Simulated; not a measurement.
# CaMnBi2: easy axis and its convergence

Wanted: the anisotropy energy of CaMnBi2 on more than one mesh.

Program: an electronic-structure code. Level of theory: LDA; plane-wave spin-polarised DFT, collinear, default PAW files, self-consistent single point. Results are calculated unless marked as measured.

In doubt: warnings of the run leave room for a lower electronic state (in some of the runs), so energies may not be the lowest and differences between runs may mislead.

## (1) Set-up

Symmetry: P4/nmm, No. 129, tetragonal system. The conventional cell has a = 4.500 Å, b = 4.500 Å, c = 11.080 Å, α = 90.00°, β = 90.00°, γ = 90.00°. Nearest to Ca lie 8 Bi at 3.35 to 3.43 Å. Nearest to Mn lie 4 Bi at 2.87 Å and 4 Mn at 3.18 Å. Nearest to Bi lie 4 Bi at 3.18 Å and 4 Ca at 3.35 Å. Bi has 4 Mn at 2.87 Å and 4 Ca at 3.43 Å nearest. Farther neighbours are not listed.

## (2) Self-consistent state

The anisotropy is taken about the antiferromagnetic state from the start «antiferro +−», the lowest with moments of 4 typed orders that finished; other orders were not tried. Wavevectors q are in fractions of the reciprocal vectors of the smallest cell of the crystal, not of the conventional one.

Input file input.yaml:

```yaml
crystal:
  lattice:
    - [4.5, 0.0, 0.0]
    - [0.0, 4.5, 0.0]
    - [0.0, 0.0, 11.08]
  atoms:
    - { symbol: Ca, position: [0.0, 0.5, 0.724] }
    - { symbol: Ca, position: [0.5, 0.0, 0.276] }
    - { symbol: Mn, position: [0.0, 0.0, 0.0], spin: 3.5 }
    - { symbol: Mn, position: [0.5, 0.5, 0.0], spin: -3.5 }
    - { symbol: Bi, position: [0.0, 0.0, 0.5] }
    - { symbol: Bi, position: [0.5, 0.5, 0.5] }
    - { symbol: Bi, position: [0.0, 0.5, 0.1615] }
    - { symbol: Bi, position: [0.5, 0.0, 0.8385] }
magnetization:
  spin_polarized: true
kpoints:
  mp_grid: { grid: [10, 10, 4] }
hamiltonian:
  xc: lda
scf:
  occupations: { method: fermi_dirac, width: 0.15 }
checkpoint:
  write: ground.run
  compress: false
  write_wavefunctions: false
  write_every: 100000
```

The run is started by

```console
$ dft run input.yaml --threads 4 --pin off --max-ram 15360MiB --backend cpu --events-out ev --progress --plain --runs-dir out
```

Numbers of over 12 decimals in the logs are rounded to 6 here.

The log of the run:

```text
band count auto-derived: 73 (N_el = 110.0; filled up to band 55; 71 by the electrons, moments and atoms)
Engine: dft, x86_64-unknown-linux-gnu
Pseudopotentials: kind: paw
Pseudopotential: Ca, paw, valence charge 10, recommended cutoff 420 eV (normal), Ca.paw
Pseudopotential: Mn, paw, valence charge 15, recommended cutoff 420 eV (normal), Mn.paw
Pseudopotential: Bi, paw, valence charge 15, recommended cutoff 420 eV (normal), Bi.paw
Functional definition: SPW92
  exchange = slater_x
  correlation = pw_c
Crystal: 8 atoms, lattice volume = 224.370 Å³
Basis set: ecut = 420 eV, 4389 PW (Γ)
Bands: 73, of which v1, the nominal top of the filled ones, is band 55 counted from 1 (54 counted from 0)
Symmetry: 8 space group operations
Space group: P-4m2 (ITA 115), of the structure as read, at distance tolerance 6.1e-5 Å
Magnetic group: BNS 129.418 (UNI 1078), of the structure as read, at distance tolerance 6.1e-5 Å
k-points: 63 of 400 (time reversal used)
Non-local potential: Ca, projectors of the file, l = 0: 3, l = 1: 2, l = 2: 2
Non-local potential: Mn, projectors of the file, l = 0: 3, l = 1: 2, l = 2: 3, l = 3: 1
Non-local potential: Bi, projectors of the file, l = 0: 2, l = 1: 2, l = 2: 2, l = 3: 2
PAW form: soft (Blöchl's): semilocal exchange-correlation on the pseudo side does not see the compensation charge
PAW frozen core: Ca, regenerated for the run's functional, and the local potential with it (the file was generated under x = pbe(κ = 0.804, μ = 0.219515), c = pbe(β = 0.066725))
PAW frozen core: Mn, regenerated for the run's functional, and the local potential with it (the file was generated under x = pbe(κ = 0.804, μ = 0.219515), c = pbe(β = 0.066725))
PAW frozen core: Bi, regenerated for the run's functional, and the local potential with it (the file was generated under x = pbe(κ = 0.804, μ = 0.219515), c = pbe(β = 0.066725))
PAW one-centre angular grid: Ca, 110 points (default); XC on 64 Gauss nodes
PAW one-centre angular grid: Mn, 590 points (default); XC on 64 Gauss nodes
PAW one-centre angular grid: Bi, 590 points (default); XC on 64 Gauss nodes
Initial density: superposition of atomic densities (chi_scale 0.1, normalization cell, long waves kept (reshape's long-wave potential 0.26 eV rms))
Starting moments: Σ|m| = 7 μB on 2 of 8 sites
Starting magnetic order: antiferromagnet; an inversion exchanges its spin sublattices: spin-degenerate at every k-point
Initial wavefunctions: pseudopotential atomic-orbital guess
Functional: x = slater, c = lda
SCF iter   1: F=—  HF=-59574.466182 eV  |F-HF|=—  |Δ(HF+E_count)|=         —  Δρ=2.92e-2 (↑2.92e-2 ↓2.92e-2)  dr2=1.33e1  dr2_m=7.17e-1  M=0.000 μB ∫|m|=8.427 μB  β_m=0.30  ethr=3.10e-3  ⟨swp⟩=10.9  Hψ=46251  notcnv=0
Mixer restart at iter 1: flushing history
preconditioner: auto → Kerker (q_TF=auto, 2.423 Å⁻¹)  [metal: Δε(μ)=0.010 eV  Ē_g=6.032 eV  σ=0.150 eV  W_gap=0.02  n_scr=56 (ndim 8)  ℏωp=15.3 eV  f_vac=0.000  D(μ)=3.24/eV (n_scr^D=16)]
spin=Collinear: Kerker preconditioning applied to the charge; magnetization (m = ρ↑ − ρ↓) channel mixes plain (no charge-response kernel on spin).
SCF iter   2: F=—  HF=-59572.858132 eV  |F-HF|=—  |Δ(HF+E_count)|=    1.61e0  Δρ=2.26e-2 (↑2.26e-2 ↓2.26e-2)  dr2=4.66e0  dr2_m=8.26e-1  M=0.000 μB ∫|m|=8.632 μB  β_m=0.50  ethr=3.10e-3  ⟨swp⟩=3.0  Hψ=15424  notcnv=0
SCF iter   3: F=—  HF=-59572.544666 eV  |F-HF|=—  |Δ(HF+E_count)|=   3.13e-1  Δρ=4.18e-3 (↑4.17e-3 ↓4.18e-3)  dr2=7.27e-1  dr2_m=2.15e-3  M=-0.000 μB ∫|m|=8.492 μB  β_m=0.51  ethr=3.10e-3  ⟨swp⟩=3.4  Hψ=14414  notcnv=0
SCF iter   4: F=—  HF=-59572.582916 eV  |F-HF|=—  |Δ(HF+E_count)|=   3.82e-2  Δρ=4.59e-3 (↑4.59e-3 ↓4.59e-3)  dr2=1.42e-1  dr2_m=2.53e-2  M=-0.000 μB ∫|m|=8.375 μB  β_m=0.75  ethr=6.61e-4  ⟨swp⟩=2.0  Hψ=11114  notcnv=0
SCF iter   5: F=—  HF=-59572.637366 eV  |F-HF|=—  |Δ(HF+E_count)|=   5.44e-2  Δρ=1.66e-3 (↑1.66e-3 ↓1.66e-3)  dr2=1.69e-2  dr2_m=9.02e-4  M=0.000 μB ∫|m|=8.263 μB  β_m=0.70  ethr=1.29e-4  ⟨swp⟩=2.2  Hψ=17834  notcnv=0
SCF iter   6: F=—  HF=-59572.630659 eV  |F-HF|=—  |Δ(HF+E_count)|=   6.71e-3  Δρ=7.07e-4 (↑7.01e-4 ↓7.07e-4)  dr2=2.59e-3  dr2_m=6.79e-4  M=0.000 μB ∫|m|=8.259 μB  β_m=0.85  ethr=1.53e-5  ⟨swp⟩=2.0  Hψ=16436  notcnv=0
SCF iter   7: F=—  HF=-59572.630679 eV  |F-HF|=—  |Δ(HF+E_count)|=   2.01e-5  Δρ=3.60e-4 (↑3.48e-4 ↓3.60e-4)  dr2=2.48e-3  dr2_m=1.33e-6  M=0.000 μB ∫|m|=8.279 μB  β_m=0.92  ethr=2.35e-6  ⟨swp⟩=2.0  Hψ=11007  notcnv=0
SCF iter   8: F=—  HF=-59572.630668 eV  |F-HF|=—  |Δ(HF+E_count)|=   1.13e-5  Δρ=1.25e-4 (↑1.25e-4 ↓7.90e-5)  dr2=2.61e-4  dr2_m=1.63e-6  M=-0.000 μB ∫|m|=8.278 μB  β_m=0.91  ethr=2.26e-6  ⟨swp⟩=1.7  Hψ=9840  notcnv=0
SCF iter   9: F=—  HF=-59572.630667 eV  |F-HF|=—  |Δ(HF+E_count)|=   3.41e-7  Δρ=1.01e-4 (↑9.27e-5 ↓1.01e-4)  dr2=7.59e-5  dr2_m=2.67e-6  M=0.000 μB ∫|m|=8.276 μB  β_m=0.71  ethr=2.37e-7  ⟨swp⟩=2.0  Hψ=15970  notcnv=0
SCF iter  10: F=—  HF=-59572.630656 eV  |F-HF|=—  |Δ(HF+E_count)|=   1.13e-5  Δρ=2.75e-5 (↑2.75e-5 ↓1.62e-5)  dr2=9.89e-6  dr2_m=1.53e-7  M=-0.000 μB ∫|m|=8.276 μB  β_m=0.75  ethr=6.90e-8  ⟨swp⟩=2.0  Hψ=16415  notcnv=0
SCF iter  11: F=—  HF=-59572.630654 eV  |F-HF|=—  |Δ(HF+E_count)|=   1.80e-6  Δρ=6.43e-6 (↑6.21e-6 ↓6.43e-6)  dr2=9.51e-7  dr2_m=1.62e-8  M=0.000 μB ∫|m|=8.276 μB  β_m=0.87  ethr=8.99e-9  ⟨swp⟩=2.0  Hψ=10336  notcnv=0
SCF iter  12: F=—  HF=-59572.630654 eV  |F-HF|=—  |Δ(HF+E_count)|=   1.70e-7  Δρ=2.72e-6 (↑2.18e-6 ↓2.72e-6)  dr2=1.00e-7  dr2_m=4.22e-9  M=0.000 μB ∫|m|=8.276 μB  β_m=0.94  ethr=8.65e-10  ⟨swp⟩=2.0  Hψ=11101  notcnv=0
SCF iter  13: F=-59572.630654 eV  HF=-59572.630654 eV  |F-HF|=7.95e-9  |Δ(HF+E_count)|=   9.31e-9  Δρ=1.04e-6 (↑1.04e-6 ↓1.03e-6)  dr2=1.56e-8  dr2_m=6.49e-11  M=-0.000 μB ∫|m|=8.276 μB  ethr=9.09e-11  ⟨swp⟩=1.0  Hψ=19705  notcnv=0
SCF 1 converged in 13 iterations: F = -59572.630654 eV  dr2 = 1.56e-8
[...]
SCF converged after 13 iterations
Magnetization: -0.0000 μB (55.0000 up, 55.0000 down)
Absolute magnetization: 8.2812 μB (∫|ρ↑−ρ↓|, with the PAW one-centre terms)
Spin contamination: 4.0497 ħ² per cell (⟨S²⟩ above its minimum at these occupations)
Per-site moments (μB) at R_I (Å): [(2.0421326386178734e-7, 1.381870), (2.0421326375939265e-7, 1.381870), (3.802509, 1.185859), (-3.802520, 1.185859), (-0.00769237, 1.312567), (0.00769269, 1.312567), (1.0935706905846598e-6, 1.185859), (1.0935706907529875e-6, 1.185859)]
Free energy (F): -59572.630654 eV
Harris-Foulkes:  -59572.630654 eV  (|F-HF|=7.95e-9)
Internal energy: -59572.369795 eV  (E = F + TS)
E sigma→0 (E₀):  -59572.500225 eV
Entropy (-TS):   -0.260859 eV (-32.607 meV/atom)
Fermi energy:    9.769499 eV
--- Per-component energies (eV) ---
  E_band       = -1282.365596
  E_kinetic    = 2374.056145
  E_local      = -13274.789908  (includes V_loc(G=0)·N_el)
  E_nonlocal   = 2890.491720
  E_hartree    = 4916.259088
  E_xc         = -1091.836874
  E_vxc        = -1201.388078  (∫ρ·V_xc dr)
  E_paw        = -45540.974634  (= ΣΔE_a)
  E_vpaw       = -1903.253209  (= ΣTr[D̂ρ^β])
  E_aug_tail   = -0.002147  (compensation charges beyond the density's cutoff)
  E_ewald      = -9846.887884
  E_core_change = 1.314698  (= ΣΔE_core)
  E_smearing   = -0.260859  (= −TS)
  E_closure    = 0.000000  (closes the sum)
  Σ components = -59572.630654   (vs F -59572.630654, Δ=0.00e0)
```

The job ended after 16 s (4 threads of AMD EPYC 9R45, shared host; peak memory 1.7 GiB).

Site moment by atom:

| atom | site moment (μB) |
| --- | --- |
| Ca1 | 0.00 |
| Ca2 | 0.00 |
| Mn3 | 3.80 |
| Mn4 | -3.80 |
| Bi5 | -0.01 |
| Bi6 | 0.01 |
| Bi7 | 0.00 |
| Bi8 | 0.00 |

## (3) Anisotropy on a 12×12×6 mesh

Without spin–orbit coupling the computed energy does not depend on the moments' direction. This run adds it in second variation and turns the moments along several directions.

Input file input.yaml:

```yaml
crystal:
  lattice:
    - [4.5, 0.0, 0.0]
    - [0.0, 4.5, 0.0]
    - [0.0, 0.0, 11.08]
  atoms:
    - { symbol: Ca, position: [0.0, 0.5, 0.724] }
    - { symbol: Ca, position: [0.5, 0.0, 0.276] }
    - { symbol: Mn, position: [0.0, 0.0, 0.0], spin: 3.8 }
    - { symbol: Mn, position: [0.5, 0.5, 0.0], spin: -3.8 }
    - { symbol: Bi, position: [0.0, 0.0, 0.5] }
    - { symbol: Bi, position: [0.5, 0.5, 0.5] }
    - { symbol: Bi, position: [0.0, 0.5, 0.1615] }
    - { symbol: Bi, position: [0.5, 0.0, 0.8385] }
magnetization:
  spin_polarized: true
kpoints:
  mp_grid: { grid: [10, 10, 4] }
hamiltonian:
  xc: lda
scf:
  occupations: { method: fermi_dirac, width: 0.15 }
  lower_state_search: "off"
output:
  eigenstates:
    nscf_kmesh: { grid: [12, 12, 6] }
    top_band: c110
    magnetocrystalline_anisotropy: {}
checkpoint:
  read: ground.run
```

The log of the run:

```text
Warning: checkpoint.read: spin seed differs: saved …, current …; the loaded state replaces the seed-built initial guess (but the starting_ns of a DFT+U solve that opens without the state's occupation matrices), so the run may converge into the producing seed's basin, or, where the symmetry group that follows from this deck's starting moments and starting_ns does not hold the saved magnetisation, lose that magnetisation at its first build. Where atoms have moved since the state was saved, this difference can also decide whether moments are moved with them. A self-consistent run of this deck without the state starts from its starting moments and, under a DFT+U term, its starting_ns
[...]
Crystal: 8 atoms, lattice volume = 224.370 Å³
Basis set: ecut = 420 eV, 4389 PW (Γ)
Bands: 73, of which v1, the nominal top of the filled ones, is band 55 counted from 1 (54 counted from 0)
[... 1 set-up line left out ...]
[...]
k-points: 63 of 400 (time reversal used)
[...]
Stability of the state it starts from, as read at its close in the collinear treatment: not read negative (Ritz values of 1 − χ₀K, real part plus size of imaginary part, from 0.67 to 0.82, by its mixing steps under the symmetry group of the SCF that read it); its run was given moments
Starting moments: Σ|m| = 7.6 μB on 2 of 8 sites; this step starts from the density that it was given
[...]
iter 1 solved again at ethr=6.62e-6 eV; its pass at ethr=3.10e-3 eV (dr2=7.29e-3 eV) is discarded
SCF iter   1: F=—  HF=-59572.630624 eV  |F-HF|=—  |Δ(HF+E_count)|=         —  Δρ=1.48e-6 (↑1.34e-6 ↓1.48e-6)  dr2=1.91e-8  dr2_m=9.82e-11  M=-0.000 μB ∫|m|=8.276 μB  β_m=0.30  ethr=6.62e-6  ⟨swp⟩=2.7  Hψ=63207  notcnv=0
eigensolver tolerance schedule: the retry pair's looser diagonalisation over-reported the residual by 380674.15 of it (diagonalisation noise at an unbounded share of the residual, at the tolerance the schedule requests for it); recorded, not acted on — ethr = c·dr2/N_el stays at c = 1.0e-1
[...]
SCF iter   2: F=—  HF=-59572.630654 eV  |F-HF|=—  |Δ(HF+E_count)|=   3.02e-5  Δρ=8.89e-7 (↑7.68e-7 ↓8.89e-7)  dr2=1.16e-8  dr2_m=5.96e-11  M=0.000 μB ∫|m|=8.276 μB  β_m=0.32  ethr=1.74e-11  ⟨swp⟩=9.7  Hψ=49889  notcnv=0
SCF iter   3: F=-59572.630654 eV  HF=-59572.630654 eV  |F-HF|=4.41e-9  |Δ(HF+E_count)|=  3.42e-10  Δρ=6.93e-7 (↑6.93e-7 ↓6.22e-7)  dr2=8.47e-9  dr2_m=2.97e-11  M=-0.000 μB ∫|m|=8.276 μB  ethr=1.05e-11  ⟨swp⟩=1.5  Hψ=19549  notcnv=0
SCF 1 converged in 3 iterations: F = -59572.630654 eV  dr2 = 8.47e-9
[...]
NSCF: frozen V_eff on 112 k-points
Magnetocrystalline anisotropy: 0 of 112 k-points coupled
Magnetocrystalline anisotropy: 34 of 112 k-points coupled
[...]
Magnetocrystalline anisotropy: 112 of 112 k-points coupled
SCF converged after 3 iterations
Magnetization: -0.0000 μB (55.0000 up, 55.0000 down)
Absolute magnetization: 8.2812 μB (∫|ρ↑−ρ↓|, with the PAW one-centre terms)
[...]
Per-site moments (μB) at R_I (Å): [(1.413093332270611e-7, 1.381870), (1.4130933393829778e-7, 1.381870), (3.802513, 1.185859), (-3.802519, 1.185859), (-0.00769246, 1.312567), (0.00769257, 1.312567), (5.210320766590986e-7, 1.185859), (5.210320772201655e-7, 1.185859)]
Free energy (F): -59572.630654 eV
[...]
Internal energy: -59572.369796 eV  (E = F + TS)
E sigma→0 (E₀):  -59572.500225 eV
Entropy (-TS):   -0.260858 eV (-32.607 meV/atom)
Fermi energy:    9.769500 eV
[...]
--- Band table (eV; the first three rows and the last of 126) ---
  k-point 0 ↑: bands = [... 51 lower, 9.4743, 9.4743, 9.6152, 9.7580, 10.1368, 10.2501, 10.7958, 10.8029, ... 14 higher]
  k-point 1 ↑: bands = [... 51 lower, 9.2276, 9.4762, 9.4762, 9.6878, 10.2193, 10.3163, 10.8029, 11.2695, ... 14 higher]
  k-point 2 ↑: bands = [... 51 lower, 8.8900, 9.4782, 9.4782, 9.6397, 10.2282, 10.4914, 10.8029, 11.3812, ... 14 higher]
  k-point 62 ↓: bands = [... 51 lower, 8.0188, 8.0188, 8.3938, 8.5299, 9.9449, 9.9449, 10.6813, 10.8457, ... 14 higher]
```

The job ended after 2 min (4 threads; peak memory 3.8 GiB; 7.7 min of CPU time).

This step gave:

| Item | Value |
| --- | --- |
| free energy | -59572.6307 eV |
| symmetry operations | 8 |
| final state | antiferromagnetic |
| kernel scale | 1.010 |
| Goldstone residual | 0.01030 |
| uniaxial constants K1, K2 | 1.151, 0.02003 meV |
| K1, K2 by tetrahedra | 1.339, 0.09892 meV |

Force theorem, second variation; meV a cell from the first direction. Anisotropy, by row:

```
     x       y       z  energy (meV)  energy tetrahedra (meV)  beyond first order (meV)  spread (meV)  spread tetrahedra (meV)  on atom Ca1 (meV)  on atom Ca2 (meV)  on atom Mn3 (meV)  on atom Mn4 (meV)  on atom Bi5 (meV)
     0       0       1             0                        0                  0.005379             0                        0                  0                  0                  0                  0                  0
     1       0       0         1.184                    1.475                  0.005174         1.667                    1.678            4.85e-4            4.85e-4            0.06094            0.06094            -0.2262
0.7071  0.7071       0         1.158                    1.401                  0.007774          1.69                    1.865            5.05e-4            5.05e-4            0.06094            0.06094            -0.2273
0.7071       0  0.7071        0.5838                   0.7035                   0.00528         1.176                    1.217            2.32e-4            2.31e-4            0.02898            0.02899            -0.1131
```

Energies count from the first direction. The columns «spread» are the scatter between sub-meshes. A cell here is the cell of the run, with 8 atoms. «Beyond first order» is the run's estimate of what its approximation leaves out. The last columns give the parts found on single atoms (the first five of 8), which need not add up to the whole.

The directions spread over 1.18 meV a cell, the easiest of those tried, (0.00, 0.00, 1.00), lying 0° from the conventional c axis. The largest of the run's measures of uncertainty (scatter between sub-meshes where computed, gap between the sums, terms beyond first order) is 1.87 meV.

## (4) Anisotropy on a 8×8×4 mesh

Differences of this size are sensitive to the sampling, so the pass is repeated on another mesh.

Changes to input.yaml since step 3:

```diff
@@ -25,3 +25,3 @@
   eigenstates:
-    nscf_kmesh: { grid: [12, 12, 6] }
+    nscf_kmesh: { grid: [8, 8, 4] }
     top_band: c110
```

The log of the run:

```text
[...]
Crystal: 8 atoms, lattice volume = 224.370 Å³
Basis set: ecut = 420 eV, 4389 PW (Γ)
Bands: 73, of which v1, the nominal top of the filled ones, is band 55 counted from 1 (54 counted from 0)
[... 1 set-up line left out ...]
[...]
k-points: 63 of 400 (time reversal used)
[...]
SCF iter   3: F=-59572.630654 eV  HF=-59572.630654 eV  |F-HF|=4.41e-9  |Δ(HF+E_count)|=  3.42e-10  Δρ=6.93e-7 (↑6.93e-7 ↓6.22e-7)  dr2=8.47e-9  dr2_m=2.97e-11  M=-0.000 μB ∫|m|=8.276 μB  ethr=1.05e-11  ⟨swp⟩=1.5  Hψ=19549  notcnv=0
SCF 1 converged in 3 iterations: F = -59572.630654 eV  dr2 = 8.47e-9
[...]
Magnetocrystalline anisotropy: 0 of 45 k-points coupled
Magnetocrystalline anisotropy: 34 of 45 k-points coupled
Magnetocrystalline anisotropy: 45 of 45 k-points coupled
SCF converged after 3 iterations
Magnetization: -0.0000 μB (55.0000 up, 55.0000 down)
Absolute magnetization: 8.2812 μB (∫|ρ↑−ρ↓|, with the PAW one-centre terms)
[...]
Per-site moments (μB) at R_I (Å): [(1.413093332270611e-7, 1.381870), (1.4130933393829778e-7, 1.381870), (3.802513, 1.185859), (-3.802519, 1.185859), (-0.00769246, 1.312567), (0.00769257, 1.312567), (5.210320766590986e-7, 1.185859), (5.210320772201655e-7, 1.185859)]
Free energy (F): -59572.630654 eV
[...]
Internal energy: -59572.369796 eV  (E = F + TS)
E sigma→0 (E₀):  -59572.500225 eV
Entropy (-TS):   -0.260858 eV (-32.607 meV/atom)
Fermi energy:    9.769500 eV
[...]
--- Band table (eV; the first three rows and the last of 126) ---
  k-point 0 ↑: bands = [... 51 lower, 9.4743, 9.4743, 9.6152, 9.7580, 10.1368, 10.2501, 10.7958, 10.8029, ... 14 higher]
  k-point 1 ↑: bands = [... 51 lower, 9.2276, 9.4762, 9.4762, 9.6878, 10.2193, 10.3163, 10.8029, 11.2695, ... 14 higher]
  k-point 2 ↑: bands = [... 51 lower, 8.8900, 9.4782, 9.4782, 9.6397, 10.2282, 10.4914, 10.8029, 11.3812, ... 14 higher]
  k-point 62 ↓: bands = [... 51 lower, 8.0188, 8.0188, 8.3938, 8.5299, 9.9449, 9.9449, 10.6813, 10.8457, ... 14 higher]
```

It took 56 s on 4 threads; peak memory 2.2 GiB.

Read from the output:

```
free energy               : -59572.6307 eV
symmetry operations       : 8
final state               : antiferromagnetic
kernel scale              : 1.012
Goldstone residual        : 0.01029
uniaxial constants K1, K2 : 1.074, 0.01802 meV
K1, K2 by tetrahedra      : 1.537, -0.06776 meV
```

Force theorem, second variation; meV a cell from the first direction. Anisotropy, by row:

```csv
x,y,z,energy (meV),energy tetrahedra (meV),beyond first order (meV),on atom Ca1 (meV),on atom Ca2 (meV),on atom Mn3 (meV),on atom Mn4 (meV),on atom Bi5 (meV)
0,0,1,0,0,0.00578,0,0,0,0,0
1,0,0,1.105,1.495,0.005472,5.06e-4,5.06e-4,0.05131,0.05132,-0.2153
0.7071,0.7071,0,1.079,1.443,0.00803,5.23e-4,5.23e-4,0.05094,0.05094,-0.2157
0.7071,0,0.7071,0.5449,0.7581,0.005631,2.43e-4,2.43e-4,0.0243,0.0243,-0.1075
```

The directions spread over 1.11 meV a cell, the easiest of those tried, (0.00, 0.00, 1.00), lying 0° from the conventional c axis. The largest of the run's measures of uncertainty (scatter between sub-meshes where computed, gap between the sums, terms beyond first order) is 0.390 meV.

## (5) The meshes together

```csv
mesh,range of energies (meV a cell),"easiest, from c (°)",time
8×8×4,1.11,0,56 s
12×12×6,1.18,0,2 min
```

## (6) Outcome

```
easiest direction tried            : (0.00, 0.00, 1.00)
angle of the lowest from c         : 0°
spread of the directions' energies : 1.18 meV a cell
```

What this shows: On the finest mesh the easiest of the directions tried lies 0° from the c axis, and turning to the hardest one tried costs 1.18 meV a cell of 8 atoms; the run's largest measure of uncertainty is 1.87 meV. Between the last two meshes the direction of the smeared sum stays and the size goes from 1.11 to 1.18 meV. Both sums on all meshes give this direction, though the scatter between sub-meshes is large.

What this leaves open: The anisotropy is in doubt by the run's own indicators. The anisotropy from dipole–dipole forces, which matters for large moments, is not included. The cell is a database entry; whether it is the phase that this substance takes at low temperature was not checked, so the results belong to this structure alone.

[Logs and program files are shortened in this print: banners, set-up blocks, solver, clock and traceback lines can be left out without a mark of their own.]

[Logs are printed without paths, hosts, clocks, repeated set-up lines and the standing remarks that a program may print on its own settings, such as how far it seeks lower states.]

[Hosts, paths, dates, database ids (printed as entryN), source tags and the programs' standing remarks are cut or masked in the printed files.]

[Where a cell is said to come from a database of computed structures, the database is the Materials Project.]
